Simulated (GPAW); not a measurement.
# Magnetic state of MnGe from several starts

Aim: find out whether MnGe carries moments, and which collinear order costs least.

Main program and level: GPAW 26.7.0; PBE; plane waves with GPAW's PAW setups, scalar-relativistic.

Experimental background.

For MnGe, cubic B20 (FeSi type) (earlier experiment), “Magnetic, thermodynamic, and electrical transport properties of the noncentrosymmetric B20 germanides MnGe and CoGe” (2014, arxiv:1407.2968) quotes earlier work: moment (saturation moment per Mn at low temperature and fields above 80 kOe) about 2 μB [literature value quoted as a limit approached at low temperature and fields above 80 kOe].

Report form: the programs' logs are mostly left out.

**1. Set-up**

The structure is cubic, space group P2_13 (No. 198). Conventional cell: a = 4.725 Å, b = 4.725 Å, c = 4.725 Å, α = 90.00°, β = 90.00°, γ = 90.00°. Mn has 7 Ge at 2.41 to 2.65 Å nearest. Nearest to Ge lie 7 Mn at 2.41 to 2.65 Å. Farther neighbours are not listed.

The cell comes from a database of computed structures and need not be the stable phase.

**2. Start 1: ferro ++++**

The parallel start comes first: it fits the smallest cell, keeps the most symmetry and shows whether parallel moments form.

The input, order1.py:

```python
import json
import numpy as np
from ase import Atoms
from ase.parallel import paropen, parprint
from gpaw import GPAW

atoms = Atoms(['Mn', 'Mn', 'Mn', 'Mn', 'Ge', 'Ge', 'Ge', 'Ge'],
    cell=[[4.72500306, 0.0, 0.0],
         [0.0, 4.72500306, 0.0],
         [0.0, 0.0, 4.72500306]],
    scaled_positions=[[0.63711182, 0.13711182, 0.36288818],
         [0.13711182, 0.36288818, 0.63711182],
         [0.36288818, 0.63711182, 0.13711182],
         [0.86288818, 0.86288818, 0.86288818],
         [0.34236337, 0.84236337, 0.65763663],
         [0.84236337, 0.65763663, 0.34236337],
         [0.65763663, 0.34236337, 0.84236337],
         [0.15763663, 0.15763663, 0.15763663]],
    pbc=True,
    magmoms=[3.5, 3.5, 3.5, 3.5, 0.0, 0.0, 0.0, 0.0])
atoms.calc = GPAW(mode={'name': 'pw', 'ecut': 550},
    xc='PBE',
    kpts={'size': (8, 8, 8), 'gamma': True},
    occupations={'name': 'fermi-dirac', 'width': 0.05},
    convergence={'density': 1e-05, 'energy': 1e-05},
    maxiter=200,
    txt='order1.txt')
e = atoms.get_potential_energy(force_consistent=True)
res = {'free_energy': e, 'energy_sigma0': atoms.get_potential_energy(), 'fermi_energy': atoms.calc.get_fermi_level()}
res['moments'] = atoms.get_magnetic_moments().tolist()
res['total'] = atoms.get_magnetic_moment()
parprint('site moments (muB):', np.round(res['moments'], 3))
parprint(f"total moment: {res['total']:.3f} muB")
parprint(f'free energy: {e:.6f} eV')
atoms.calc.write('order1.gpw')
with paropen('results.json', 'w') as f:
    json.dump(res, f)
```

On the command line:

```
$ OMP_NUM_THREADS=1 mpirun -n 2 gpaw python order1.py > order1.log
```

Wall time 6.5 min (2 MPI ranks of Arm Neoverse V2, shared host); peak memory 1 GiB.

Spin moment in the augmentation sphere by atom:

| atom | spin moment in the augmentation sphere (μB) |
| --- | --- |
| Mn1 | 2.05 |
| Mn2 | 2.05 |
| Mn3 | 2.05 |
| Mn4 | 2.05 |
| Ge5 | -0.08 |
| Ge6 | -0.08 |
| Ge7 | -0.08 |
| Ge8 | -0.08 |

Read from the output:

| Item | Value |
| --- | --- |
| magnetization | 7.742 μB |
| final state | ferromagnetic |

After 15 cycles the largest moment stands at 2.05 μB.

**3. Start 2: antiferro ++--**

Another pattern of signs weighs the neighbour shells otherwise.

order2.py is the script of step 2 with these lines changed:

```diff
@@ -19,3 +19,3 @@
     pbc=True,
-    magmoms=[3.5, 3.5, 3.5, 3.5, 0.0, 0.0, 0.0, 0.0])
+    magmoms=[3.5, 3.5, -3.5, -3.5, 0.0, 0.0, 0.0, 0.0])
 atoms.calc = GPAW(mode={'name': 'pw', 'ecut': 550},
@@ -26,3 +26,3 @@
     maxiter=200,
-    txt='order1.txt')
+    txt='order2.txt')
 e = atoms.get_potential_energy(force_consistent=True)
@@ -34,3 +34,3 @@
 parprint(f'free energy: {e:.6f} eV')
-atoms.calc.write('order1.gpw')
+atoms.calc.write('order2.gpw')
 with paropen('results.json', 'w') as f:
```

On the command line:

```
$ OMP_NUM_THREADS=1 mpirun -n 2 gpaw python order2.py > order2.log
```

The job ended after 22 min (2 MPI ranks; peak memory 2 GiB).

The run was cut off at its time limit.

It was cut off while still iterating. More time helps where the residual falls; where it has stalled, the mixing must change.

**4. Start 3: no spin polarisation**

This run holds no moments, which gives a state to set the others against.

nospin.py is the script of step 3 with these lines changed:

```diff
@@ -18,4 +18,3 @@
          [0.15763663, 0.15763663, 0.15763663]],
-    pbc=True,
-    magmoms=[3.5, 3.5, -3.5, -3.5, 0.0, 0.0, 0.0, 0.0])
+    pbc=True)
 atoms.calc = GPAW(mode={'name': 'pw', 'ecut': 550},
@@ -26,11 +25,7 @@
     maxiter=200,
-    txt='order2.txt')
+    txt='nospin.txt')
 e = atoms.get_potential_energy(force_consistent=True)
 res = {'free_energy': e, 'energy_sigma0': atoms.get_potential_energy(), 'fermi_energy': atoms.calc.get_fermi_level()}
-res['moments'] = atoms.get_magnetic_moments().tolist()
-res['total'] = atoms.get_magnetic_moment()
-parprint('site moments (muB):', np.round(res['moments'], 3))
-parprint(f"total moment: {res['total']:.3f} muB")
 parprint(f'free energy: {e:.6f} eV')
-atoms.calc.write('order2.gpw')
+atoms.calc.write('nospin.gpw')
 with paropen('results.json', 'w') as f:
```

On the command line:

```
$ OMP_NUM_THREADS=1 mpirun -n 2 gpaw python nospin.py > nospin.log
```

The job ended after 2.7 min (2 MPI ranks; peak memory 0.69 GiB; 5.4 min of CPU time).

This step gave:

| Property | Result |
| --- | --- |
| final state | non-magnetic (no spin polarisation) |

It lies 156 meV a seeded atom over the first start.

**5. The states side by side**

These are free energies at a smearing of 0.05 eV, so its entropy term is in the differences. They are divided by the number of seeded atoms, so that cells of unlike size compare.

Orders:

```csv
start,final state,typed order kept,energy over the lowest (meV a seeded atom),largest site moment (μB),net moment (μB a primitive cell),mesh matched,CPU time (s)
ferro ++++,ferromagnetic,yes,0,2.046,7.742,yes,785.7
no spin polarisation,non-magnetic,-,156.2,0,0,yes,324.7
```

**6. What came out**

| Quantity | Value |
| --- | --- |
| lower run | with moments |
| largest site moment | 2.05 μB |
| next state | non-magnetic, 156 meV a seeded atom higher |
| energy gained by spin polarisation | 156 meV a seeded atom |

No opposed order could be compared. The parallel start holds moments up to 2.05 μB. 1 start gave no converged result and is missing from the ranking; where cut off, the energy had nearly settled, +96.1 meV a seeded atom from the lowest. No antiferromagnetic order was obtained, so the session says nothing on how the moments order. A measured saturation moment is set beside the cell's net spin moment, without the orbital part, divided by the number of magnetic atoms.

Comparison with the measured values:

| quantity | measured | PBE |
| --- | --- | --- |
| moment (Mn) (μB) | 2 | 1.94 (-3.2 %) |

Measured values from arxiv:1407.2968 (2014).

**Verdict.** The moment is off by -3.2 %. No cell relaxation is part of this session.

[Logs and program files are shortened in this print: banners, set-up blocks, solver, clock and traceback lines can be left out without a mark of their own.]

[Logs are printed without paths, hosts, clocks, repeated set-up lines and the standing remarks that a program may print on its own settings, such as how far it seeks lower states.]

[Hosts, paths, dates, database ids (printed as entryN), source tags and the programs' standing remarks are cut or masked in the printed files.]

[Where a cell is said to come from a database of computed structures, the database is the Materials Project.]
